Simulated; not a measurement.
# Collinear magnetic orders of CrO2

Aim: find out whether CrO2 carries moments, and which collinear order costs least.

Method: PBEsol with U = 3.5 eV on Cr d; plane-wave spin-polarised DFT, collinear, default PAW files, self-consistent single point.

**1. Starting point**

Symmetry: P4_2/mnm, No. 136, tetragonal system. Conventional cell: a = 4.421 Å, b = 4.421 Å, c = 2.917 Å, α = 90.00°, β = 90.00°, γ = 90.00°. Nearest to Cr lie 6 O at 1.88 to 1.92 Å. O has 3 Cr at 1.88 to 1.92 Å nearest. Farther neighbours and most contacts between anions are not listed.

**2. Run 1 (ferro ++)**

A self-consistent run from these starting moments shows which magnetic state they lead to.

All moments start parallel, the simplest order.

Contents of input.yaml:

```yaml
crystal:
  lattice:
    - [4.421, 0.0, 0.0]
    - [0.0, 4.421, 0.0]
    - [0.0, 0.0, 2.917]
  atoms:
    - { symbol: Cr, position: [0.0, 0.0, 0.0], spin: 3.0 }
    - { symbol: Cr, position: [0.5, 0.5, 0.5], spin: 3.0 }
    - { symbol: O, position: [0.301, 0.301, 0.0] }
    - { symbol: O, position: [0.199, 0.801, 0.5] }
    - { symbol: O, position: [0.699, 0.699, 0.0] }
    - { symbol: O, position: [0.801, 0.199, 0.5] }
magnetization:
  spin_polarized: true
kpoints:
  mp_grid: { grid: [8, 8, 10] }
hamiltonian:
  xc: pbesol
  hubbard:
    sites: [{ species: Cr, l: d, u_eff: 3.5 }]
    projectors: ortho-atomic
scf:
  occupations: { method: fermi_dirac, width: 0.1 }
checkpoint:
  write: ground.run
  compress: false
  write_wavefunctions: false
  write_every: 100000
```

Started as:

```sh
$ dft run input.yaml --threads 4 --pin off --max-ram 15360MiB --backend cpu --events-out ev --progress --plain --runs-dir out
```

Numbers of over 12 decimals in the logs are rounded to 6 here.

The log of the run:

```text
Engine: dft, aarch64-unknown-linux-gnu
Pseudopotentials: kind: paw
Pseudopotential: Cr, paw, valence charge 14, recommended cutoff 420 eV (normal), Cr.paw
Pseudopotential: O, paw, valence charge 6, recommended cutoff 420 eV (normal), O.paw
Functional definition: PBEsol
  exchange = pbesol_x
  correlation = pbesol_c
Crystal: 6 atoms, lattice volume = 57.013 Å³
Basis set: ecut = 420 eV, 1121 PW (Γ)
Bands: 35, of which v1, the nominal top of the filled ones, is band 26 counted from 1 (25 counted from 0)
Symmetry: 16 space group operations
Space group: P42/mnm (ITA 136), of the structure as read, at distance tolerance 3.8e-5 Å
Magnetic group: BNS 136.495 (UNI 1155), of the structure as read, at distance tolerance 3.8e-5 Å
k-points: 90 of 640
Non-local potential: Cr, projectors of the file, l = 0: 3, l = 1: 2, l = 2: 3, l = 3: 1
Non-local potential: O, projectors of the file, l = 0: 2, l = 1: 2, l = 2: 1
PAW form: soft (Blöchl's): semilocal exchange-correlation on the pseudo side does not see the compensation charge
PAW frozen core: Cr, regenerated for the run's functional, and the local potential with it (the file was generated under x = pbe(κ = 0.804, μ = 0.219515), c = pbe(β = 0.066725))
PAW frozen core: O, regenerated for the run's functional, and the local potential with it (the file was generated under x = pbe(κ = 0.804, μ = 0.219515), c = pbe(β = 0.066725))
PAW one-centre angular grid: Cr, 590 points (default); XC on 64 Gauss nodes
PAW one-centre angular grid: O, 110 points (default); XC on 64 Gauss nodes
Initial density: superposition of atomic densities (chi_scale 0.1, normalization cell, long waves kept (reshape's long-wave potential 0.00 eV rms))
Starting moments: Σ|m| = 6 μB on 2 of 6 sites
Initial wavefunctions: pseudopotential atomic-orbital guess
Functional: x = pbesol(κ = 0.804, μ = 0.123457), c = pbesol(β = 0.046)
SCF iter   1: F=—  HF=-8935.645595 eV  |F-HF|=—  |Δ(HF+E_count)|=         —  Δρ=8.11e-2 (↑8.11e-2 ↓5.79e-2)  dr2=3.75e0  dr2_m=1.66e0  M=4.000 μB ∫|m|=5.738 μB  β_m=0.30  ethr=3.10e-3  ⟨swp⟩=5.2  Hψ=20545  notcnv=0
preconditioner: auto → Kerker (q_TF=auto, 2.687 Å⁻¹)  [metal: Δε(μ)=0.017 eV  Ē_g=11.451 eV  σ=0.100 eV  W_gap=0.04  n_scr=18 (ndim 8)  ℏωp=29.5 eV  f_vac=0.000  D(μ)=1.56/eV (n_scr^D=10)]
spin=Collinear: Kerker preconditioning applied to the charge; magnetization (m = ρ↑ − ρ↓) channel mixes plain (no charge-response kernel on spin).
SCF iter   2: F=—  HF=-8936.354380 eV  |F-HF|=—  |Δ(HF+E_count)|=   7.09e-1  Δρ=4.60e-2 (↑4.60e-2 ↓3.90e-2)  dr2=5.60e-1  dr2_m=7.21e-1  M=4.000 μB ∫|m|=6.002 μB  β_m=0.30  ethr=3.10e-3  ⟨swp⟩=2.4  Hψ=10931  notcnv=0  defer=109
SCF iter   3: F=—  HF=-8936.887296 eV  |F-HF|=—  |Δ(HF+E_count)|=   5.33e-1  Δρ=3.19e-2 (↑3.19e-2 ↓2.76e-2)  dr2=1.80e-1  dr2_m=3.68e-1  M=4.000 μB ∫|m|=6.060 μB  β_m=0.30  ethr=1.08e-3  ⟨swp⟩=2.0  Hψ=7899  notcnv=0  defer=109
SCF iter   4: F=—  HF=-8937.154461 eV  |F-HF|=—  |Δ(HF+E_count)|=   2.67e-1  Δρ=1.95e-2 (↑1.93e-2 ↓1.95e-2)  dr2=1.15e-2  dr2_m=1.92e-1  M=4.000 μB ∫|m|=6.082 μB  β_m=0.30  ethr=3.47e-4  ⟨swp⟩=2.7  Hψ=12590  notcnv=0  defer=114
SCF iter   5: F=—  HF=-8937.308547 eV  |F-HF|=—  |Δ(HF+E_count)|=   1.54e-1  Δρ=1.47e-2 (↑1.47e-2 ↓1.44e-2)  dr2=4.83e-3  dr2_m=1.09e-1  M=4.000 μB ∫|m|=6.058 μB  β_m=0.30  ethr=2.22e-5  ⟨swp⟩=2.3  Hψ=11137  notcnv=0  defer=114
SCF iter   6: F=—  HF=-8937.400196 eV  |F-HF|=—  |Δ(HF+E_count)|=   9.16e-2  Δρ=1.13e-2 (↑1.01e-2 ↓1.13e-2)  dr2=1.59e-2  dr2_m=5.66e-2  M=4.000 μB ∫|m|=6.085 μB  β_m=1.00  ethr=9.29e-6  ⟨swp⟩=2.0  Hψ=11928  notcnv=0  defer=114
SCF iter   7: F=—  HF=-8937.464526 eV  |F-HF|=—  |Δ(HF+E_count)|=   6.43e-2  Δρ=2.87e-3 (↑2.87e-3 ↓1.68e-3)  dr2=5.61e-3  dr2_m=1.16e-3  M=4.000 μB ∫|m|=6.084 μB  β_m=0.30  ethr=9.29e-6  ⟨swp⟩=2.0  Hψ=12439  notcnv=0  defer=115
SCF iter   8: F=—  HF=-8937.485250 eV  |F-HF|=—  |Δ(HF+E_count)|=   2.07e-2  Δρ=2.35e-3 (↑2.35e-3 ↓1.02e-3)  dr2=1.80e-3  dr2_m=1.21e-3  M=4.000 μB ∫|m|=6.068 μB  β_m=0.30  ethr=9.29e-6  ⟨swp⟩=2.4  Hψ=10125  notcnv=0  defer=109
Mixer restart at iter 8: flushing history
spin-set hold released at iteration 8 (site moments contracting): the magnetisation degrees of freedom join the quasi-Newton model from the next iteration; the mixer history was flushed
SCF iter   9: F=—  HF=-8937.497845 eV  |F-HF|=—  |Δ(HF+E_count)|=   1.26e-2  Δρ=1.99e-3 (↑1.99e-3 ↓9.65e-4)  dr2=5.03e-4  dr2_m=1.10e-3  M=4.000 μB ∫|m|=6.057 μB  β_m=0.65  ethr=3.46e-6  ⟨swp⟩=2.3  Hψ=9064  notcnv=0  defer=109
SCF iter  10: F=—  HF=-8937.517236 eV  |F-HF|=—  |Δ(HF+E_count)|=   1.94e-2  Δρ=2.58e-3 (↑2.58e-3 ↓2.80e-4)  dr2=3.26e-3  dr2_m=9.45e-4  M=4.000 μB ∫|m|=5.989 μB  β_m=0.63  ethr=9.68e-7  ⟨swp⟩=2.0  Hψ=10966  notcnv=0  defer=109
SCF iter  11: F=—  HF=-8937.517185 eV  |F-HF|=—  |Δ(HF+E_count)|=   5.11e-5  Δρ=8.23e-4 (↑5.86e-4 ↓8.23e-4)  dr2=1.19e-4  dr2_m=2.14e-4  M=4.000 μB ∫|m|=5.989 μB  β_m=0.82  ethr=9.68e-7  ⟨swp⟩=2.1  Hψ=11027  notcnv=0  defer=110
SCF iter  12: F=—  HF=-8937.517347 eV  |F-HF|=—  |Δ(HF+E_count)|=   1.62e-4  Δρ=1.87e-4 (↑1.87e-4 ↓1.70e-4)  dr2=1.66e-6  dr2_m=1.53e-5  M=4.000 μB ∫|m|=5.972 μB  β_m=0.91  ethr=2.28e-7  ⟨swp⟩=2.5  Hψ=10648  notcnv=0  defer=111
SCF iter  13: F=—  HF=-8937.517364 eV  |F-HF|=—  |Δ(HF+E_count)|=   1.66e-5  Δρ=1.13e-4 (↑1.13e-4 ↓3.29e-5)  dr2=4.49e-6  dr2_m=2.38e-6  M=4.000 μB ∫|m|=5.965 μB  β_m=0.95  ethr=3.20e-9  ⟨swp⟩=2.0  Hψ=11091  notcnv=0  defer=111
SCF iter  14: F=—  HF=-8937.517366 eV  |F-HF|=—  |Δ(HF+E_count)|=   1.83e-6  Δρ=4.08e-5 (↑4.08e-5 ↓1.72e-5)  dr2=1.46e-6  dr2_m=1.37e-7  M=4.000 μB ∫|m|=5.963 μB  β_m=0.98  ethr=3.20e-9  ⟨swp⟩=2.0  Hψ=10443  notcnv=0  defer=111
iter 15 met the thresholds in force, and the SCF goes on: an eigenvalue changes by 0.91 meV, over its tolerance of 0.50 meV (output.eigenvalues, Limitations)
SCF iter  15: F=-8937.517366 eV  HF=-8937.517366 eV  |F-HF|=4.51e-8  |Δ(HF+E_count)|=   2.32e-9  Δρ=7.00e-6 (↑7.00e-6 ↓2.99e-6)  dr2=5.13e-8  dr2_m=4.41e-9  M=4.000 μB ∫|m|=5.963 μB  β_m=0.99  ethr=1.92e-10  ⟨swp⟩=1.3  Hψ=14626  notcnv=0
SCF iter  16: F=-8937.517366 eV  HF=-8937.517366 eV  |F-HF|=1.88e-8  |Δ(HF+E_count)|=   7.09e-9  Δρ=4.99e-6 (↑4.99e-6 ↓1.95e-6)  dr2=2.27e-8  dr2_m=1.38e-9  M=4.000 μB ∫|m|=5.963 μB  ethr=9.86e-11  ⟨swp⟩=1.0  Hψ=17643  notcnv=0
SCF 1 converged in 16 iterations: F = -8937.517366 eV  dr2 = 2.27e-8
  greatest PAW one-centre occupation: 1.000 electrons in one spin orbital (limit 2), on the Cr atom at site 1 (counted from 0), in its partial waves of l = 0
SCF converged after 16 iterations
an eigenvalue changed by more than its tolerance at an iteration that met the thresholds in force, so the SCF went on 1 time: the last check found none over its tolerance
Magnetization: 4.0000 μB (28.0000 up, 24.0000 down)
Absolute magnetization: 5.9631 μB (∫|ρ↑−ρ↓|, with the PAW one-centre terms)
Spin contamination: 0.4683 ħ² per cell (⟨S²⟩ above its minimum at these occupations)
Per-site moments (μB) at R_I (Å): [(1.976311, 0.776294), (1.976311, 0.776294), (-0.221104, 0.776294), (-0.221104, 0.776294), (-0.221104, 0.776294), (-0.221104, 0.776294)]
Free energy (F): -8937.517366 eV
Harris-Foulkes:  -8937.517366 eV  (|F-HF|=1.88e-8)
Internal energy: -8937.480282 eV  (E = F + TS)
E sigma→0 (E₀):  -8937.498824 eV
Entropy (-TS):   -0.037083 eV (-6.181 meV/atom)
Fermi energy:    10.263045 eV
--- Per-component energies (eV) ---
  E_band       = -510.924675
  E_kinetic    = 1374.901173
  E_local      = -4407.430634  (includes V_loc(G=0)·N_el)
  E_nonlocal   = 350.459516
  E_hartree    = 1755.056922
  E_xc         = -565.647282
  E_vxc        = -725.207439  (∫ρ·V_xc dr)
  E_hubbard    = 5.400294  (on-site DFT+U / exact-exchange correction)
  E_vhub       = -4.231983  (the Hubbard potential's part of the band-sum identity)
  E_paw        = -2938.549888  (= ΣΔE_a)
  E_vpaw       = -609.534079  (= ΣTr[D̂ρ^β])
  E_aug_tail   = 0.010918  (compensation charges beyond the density's cutoff)
  E_ewald      = -4512.142452
  E_core_change = 0.461151  (= ΣΔE_core)
  E_smearing   = -0.037083  (= −TS)
  E_closure    = 0.000000  (closes the sum)
  Σ components = -8937.517366   (vs F -8937.517366, Δ=0.00e0)
Occupation matrices written to <dir>
```

The job ended after 11 s (4 threads of Arm Neoverse V1, shared host; peak memory 0.6 GiB).

In the SCF lines HF is the Harris–Foulkes energy and dr2 the Hartree energy of the density residual, in eV; the loop may stop once dr2 is under the threshold and the program's other checks hold. Hψ counts applications of the Hamiltonian.

Site moment by atom:

| atom | site moment (μB) |
| --- | --- |
| Cr1 | 1.98 |
| Cr2 | 1.98 |
| O3 | -0.22 |
| O4 | -0.22 |
| O5 | -0.22 |
| O6 | -0.22 |

The run ends ferromagnetic, with moments up to 1.98 μB.

**3. Run 2 (antiferro q=(0,0,1/2) +−+−)**

Wavevectors q are in fractions of the reciprocal vectors of the first cell as typed.

Opposed moments come next; the k mesh has the same density, so that energies compare.

The shells start from the occupation matrices of the lowest run so far, in the hope that the orders share one orbital state.

This order needs a doubled cell of 12 atoms.

Contents of input.yaml:

```yaml
crystal:
  lattice:
    - [4.421, 0.0, 0.0]
    - [0.0, 4.421, 0.0]
    - [0.0, 0.0, 5.834]
  atoms:
    - { symbol: Cr, position: [0.0, 0.0, 0.0], spin: 3.0 }
    - { symbol: Cr, position: [0.0, 0.0, 0.5], spin: -3.0 }
    - { symbol: Cr, position: [0.5, 0.5, 0.25], spin: 3.0 }
    - { symbol: Cr, position: [0.5, 0.5, 0.75], spin: -3.0 }
    - { symbol: O, position: [0.301, 0.301, 0.0] }
    - { symbol: O, position: [0.301, 0.301, 0.5] }
    - { symbol: O, position: [0.199, 0.801, 0.25] }
    - { symbol: O, position: [0.199, 0.801, 0.75] }
    - { symbol: O, position: [0.699, 0.699, 0.0] }
    - { symbol: O, position: [0.699, 0.699, 0.5] }
    - { symbol: O, position: [0.801, 0.199, 0.25] }
    - { symbol: O, position: [0.801, 0.199, 0.75] }
magnetization:
  spin_polarized: true
kpoints:
  mp_grid: { grid: [8, 8, 5] }
hamiltonian:
  xc: pbesol
  hubbard:
    occupation_matrices:
      a0_more:
        matrix:
          - [0.8133, 0.0, 0.0, 0.0, 0.2519]
          - [0.0, 0.6383, 0.2376, 0.0, 0.0]
          - [0.0, 0.2376, 0.6383, 0.0, 0.0]
          - [0.0, 0.0, 0.0, 0.6887, 0.0]
          - [0.2519, 0.0, 0.0, 0.0, 0.5951]
      a0_less:
        matrix:
          - [0.1479, 0.0, 0.0, 0.0, -0.0924]
          - [0.0, 0.2043, -0.0829, 0.0, 0.0]
          - [0.0, -0.0829, 0.2043, 0.0, 0.0]
          - [0.0, 0.0, 0.0, 0.1331, 0.0]
          - [-0.0924, 0.0, 0.0, 0.0, 0.2319]
      a1_more:
        matrix:
          - [0.8133, 0.0, 0.0, 0.0, -0.2519]
          - [0.0, 0.6383, -0.2376, 0.0, 0.0]
          - [0.0, -0.2376, 0.6383, 0.0, 0.0]
          - [0.0, 0.0, 0.0, 0.6887, 0.0]
          - [-0.2519, 0.0, 0.0, 0.0, 0.5951]
      a1_less:
        matrix:
          - [0.1479, 0.0, 0.0, 0.0, 0.0924]
          - [0.0, 0.2043, 0.0829, 0.0, 0.0]
          - [0.0, 0.0829, 0.2043, 0.0, 0.0]
          - [0.0, 0.0, 0.0, 0.1331, 0.0]
          - [0.0924, 0.0, 0.0, 0.0, 0.2319]
    sites:
      - { site: 0, l: d, u_eff: 3.5, starting_ns: [{ spin: up, occupation_matrix: a0_more }, { spin: down, occupation_matrix: a0_less }] }
      - { site: 1, l: d, u_eff: 3.5, starting_ns: [{ spin: up, occupation_matrix: a0_less }, { spin: down, occupation_matrix: a0_more }] }
      - { site: 2, l: d, u_eff: 3.5, starting_ns: [{ spin: up, occupation_matrix: a1_more }, { spin: down, occupation_matrix: a1_less }] }
      - { site: 3, l: d, u_eff: 3.5, starting_ns: [{ spin: up, occupation_matrix: a1_less }, { spin: down, occupation_matrix: a1_more }] }
    projectors: ortho-atomic
scf:
  occupations: { method: fermi_dirac, width: 0.1 }
  lower_state_search: "off"
checkpoint:
  write: ground.run
  compress: false
  write_wavefunctions: false
  write_every: 100000
```

The log of the run:

```text
[...]
Crystal: 12 atoms, lattice volume = 114.027 Å³
Basis set: ecut = 420 eV, 2259 PW (Γ)
Bands: 70, of which v1, the nominal top of the filled ones, is band 52 counted from 1 (51 counted from 0)
Symmetry: 8 space group operations
[...]
k-points: 45 of 320 (time reversal used)
[...]
Starting moments: Σ|m| = 12 μB on 4 of 12 sites
Starting magnetic order: antiferromagnet; a translation exchanges its spin sublattices: spin-degenerate at every k-point
[...]
SCF iter   1: F=—  HF=-17873.256618 eV  |F-HF|=—  |Δ(HF+E_count)|=         —  Δρ=8.27e-2 (↑8.27e-2 ↓8.27e-2)  dr2=1.25e1  dr2_m=4.10e0  M=0.000 μB ∫|m|=9.816 μB  β_m=0.30  ethr=3.10e-3  ⟨swp⟩=4.9  Hψ=9585  notcnv=0  defer=114
[...]
SCF iter  15: F=-17874.172496 eV  HF=-17874.172496 eV  |F-HF|=1.04e-8  |Δ(HF+E_count)|=   1.81e-8  Δρ=1.90e-6 (↑1.90e-6 ↓1.90e-6)  dr2=1.21e-8  dr2_m=5.95e-10  M=0.000 μB ∫|m|=10.087 μB  ethr=9.62e-11  ⟨swp⟩=2.0  Hψ=5611  notcnv=0
SCF 1 converged in 15 iterations: F = -17874.172496 eV  dr2 = 1.21e-8
[...]
SCF converged after 15 iterations
Magnetization: 0.0000 μB (52.0000 up, 52.0000 down)
Absolute magnetization: 10.1004 μB (∫|ρ↑−ρ↓|, with the PAW one-centre terms)
[...]
Per-site moments (μB) at R_I (Å): [(1.818381, 0.776294), (-1.818381, 0.776294), (1.818381, 0.776294), (-1.818381, 0.776294), (-0.098900, 0.776294), (0.098900, 0.776294), (-0.098900, 0.776294), (0.098900, 0.776294), (-0.098900, 0.776294), (0.098900, 0.776294), (-0.098900, 0.776294), (0.098900, 0.776294)]
Free energy (F): -17874.172496 eV
[...]
Internal energy: -17874.091920 eV  (E = F + TS)
E sigma→0 (E₀):  -17874.132208 eV
Entropy (-TS):   -0.080575 eV (-6.715 meV/atom)
Fermi energy:    10.070010 eV
[...]
--- Specified on-site occupations, and those of the state reported ---
  electrons in the specified blocks: 17.1808 specified, 17.0928 found
  site 3 (l=d) ↓: largest change of an orbital's occupation 0.1413; electrons 3.3737 specified, 3.2472 found; spectral distance 0.1527
  site 0 (l=d) ↑: largest change of an orbital's occupation 0.1413; electrons 3.3737 specified, 3.2472 found; spectral distance 0.1527
[...]
Occupation matrices written to <dir>
```

Elapsed: 17 s, on 4 threads; peak memory 0.8 GiB; 67 s of CPU time.

Site moment by atom:

| atom | site moment (μB) |
| --- | --- |
| Cr1 | 1.82 |
| Cr2 | -1.82 |
| Cr3 | 1.82 |
| Cr4 | -1.82 |
| O5 | -0.10 |
| O6 | 0.10 |
| O7 | -0.10 |
| O8 | 0.10 |
| O9 | -0.10 |
| O10 | 0.10 |
| O11 | -0.10 |
| O12 | 0.10 |

The run ends antiferromagnetic, with moments up to 1.82 μB, 71.9 meV an atom above the first run in free energy.

**4. Start 3: antiferro +−**

The density is converged from the given moments; the state reached depends on that start.

The shells start from the occupation matrices of the lowest run so far, in the hope that the orders share one orbital state.

Contents of input.yaml:

```yaml
crystal:
  lattice:
    - [4.421, 0.0, 0.0]
    - [0.0, 4.421, 0.0]
    - [0.0, 0.0, 2.917]
  atoms:
    - { symbol: Cr, position: [0.0, 0.0, 0.0], spin: 3.0 }
    - { symbol: Cr, position: [0.5, 0.5, 0.5], spin: -3.0 }
    - { symbol: O, position: [0.301, 0.301, 0.0] }
    - { symbol: O, position: [0.199, 0.801, 0.5] }
    - { symbol: O, position: [0.699, 0.699, 0.0] }
    - { symbol: O, position: [0.801, 0.199, 0.5] }
magnetization:
  spin_polarized: true
kpoints:
  mp_grid: { grid: [8, 8, 10] }
hamiltonian:
  xc: pbesol
  hubbard:
    occupation_matrices:
      a0_more:
        matrix:
          - [0.8133, 0.0, 0.0, 0.0, 0.2519]
          - [0.0, 0.6383, 0.2376, 0.0, 0.0]
          - [0.0, 0.2376, 0.6383, 0.0, 0.0]
          - [0.0, 0.0, 0.0, 0.6887, 0.0]
          - [0.2519, 0.0, 0.0, 0.0, 0.5951]
      a0_less:
        matrix:
          - [0.1479, 0.0, 0.0, 0.0, -0.0924]
          - [0.0, 0.2043, -0.0829, 0.0, 0.0]
          - [0.0, -0.0829, 0.2043, 0.0, 0.0]
          - [0.0, 0.0, 0.0, 0.1331, 0.0]
          - [-0.0924, 0.0, 0.0, 0.0, 0.2319]
      a1_more:
        matrix:
          - [0.8133, 0.0, 0.0, 0.0, -0.2519]
          - [0.0, 0.6383, -0.2376, 0.0, 0.0]
          - [0.0, -0.2376, 0.6383, 0.0, 0.0]
          - [0.0, 0.0, 0.0, 0.6887, 0.0]
          - [-0.2519, 0.0, 0.0, 0.0, 0.5951]
      a1_less:
        matrix:
          - [0.1479, 0.0, 0.0, 0.0, 0.0924]
          - [0.0, 0.2043, 0.0829, 0.0, 0.0]
          - [0.0, 0.0829, 0.2043, 0.0, 0.0]
          - [0.0, 0.0, 0.0, 0.1331, 0.0]
          - [0.0924, 0.0, 0.0, 0.0, 0.2319]
    sites:
      - { site: 0, l: d, u_eff: 3.5, starting_ns: [{ spin: up, occupation_matrix: a0_more }, { spin: down, occupation_matrix: a0_less }] }
      - { site: 1, l: d, u_eff: 3.5, starting_ns: [{ spin: up, occupation_matrix: a1_less }, { spin: down, occupation_matrix: a1_more }] }
    projectors: ortho-atomic
scf:
  occupations: { method: fermi_dirac, width: 0.1 }
  lower_state_search: "off"
checkpoint:
  write: ground.run
  compress: false
  write_wavefunctions: false
  write_every: 100000
```

The log of the run:

```text
[...]
Crystal: 6 atoms, lattice volume = 57.013 Å³
Basis set: ecut = 420 eV, 1121 PW (Γ)
Bands: 35, of which v1, the nominal top of the filled ones, is band 26 counted from 1 (25 counted from 0)
Symmetry: 8 space group operations
[...]
k-points: 126 of 640
[...]
Starting moments: Σ|m| = 6 μB on 2 of 6 sites
[...]
Free energy (F): -8936.956915 eV
[...]
Internal energy: -8936.898833 eV  (E = F + TS)
E sigma→0 (E₀):  -8936.927874 eV
Entropy (-TS):   -0.058082 eV (-9.680 meV/atom)
Fermi energy:    10.193054 eV
[...]
--- Specified on-site occupations, and those of the state reported ---
  electrons in the specified blocks: 8.5904 specified, 8.5332 found
[...]
Occupation matrices written to <dir>
[key lines of the parts left out:]
SCF converged after 17 iterations
Magnetization: 0.0000 μB (26.0000 up, 26.0000 down)
```

Run time: 13 s. Hardware: 4 threads; peak memory 0.68 GiB.

Site moment by atom:

```
atom  site moment (μB)
 Cr1              1.75
 Cr2             -1.75
  O3              0.01
  O4             -0.01
  O5              0.01
  O6             -0.01
```

The run ends antiferromagnetic, with moments up to 1.75 μB, 93.4 meV an atom above the first run in free energy.

[end of part 1 of 2]

[Logs and program files are shortened in this print: banners, set-up blocks, solver, clock and traceback lines can be left out without a mark of their own.]

[Logs are printed without paths, hosts, clocks, repeated set-up lines and the standing remarks that a program may print on its own settings, such as how far it seeks lower states.]

[Hosts, paths, dates, database ids (printed as entryN), source tags and the programs' standing remarks are cut or masked in the printed files.]

[Where a cell is said to come from a database of computed structures, the database is the Materials Project.]
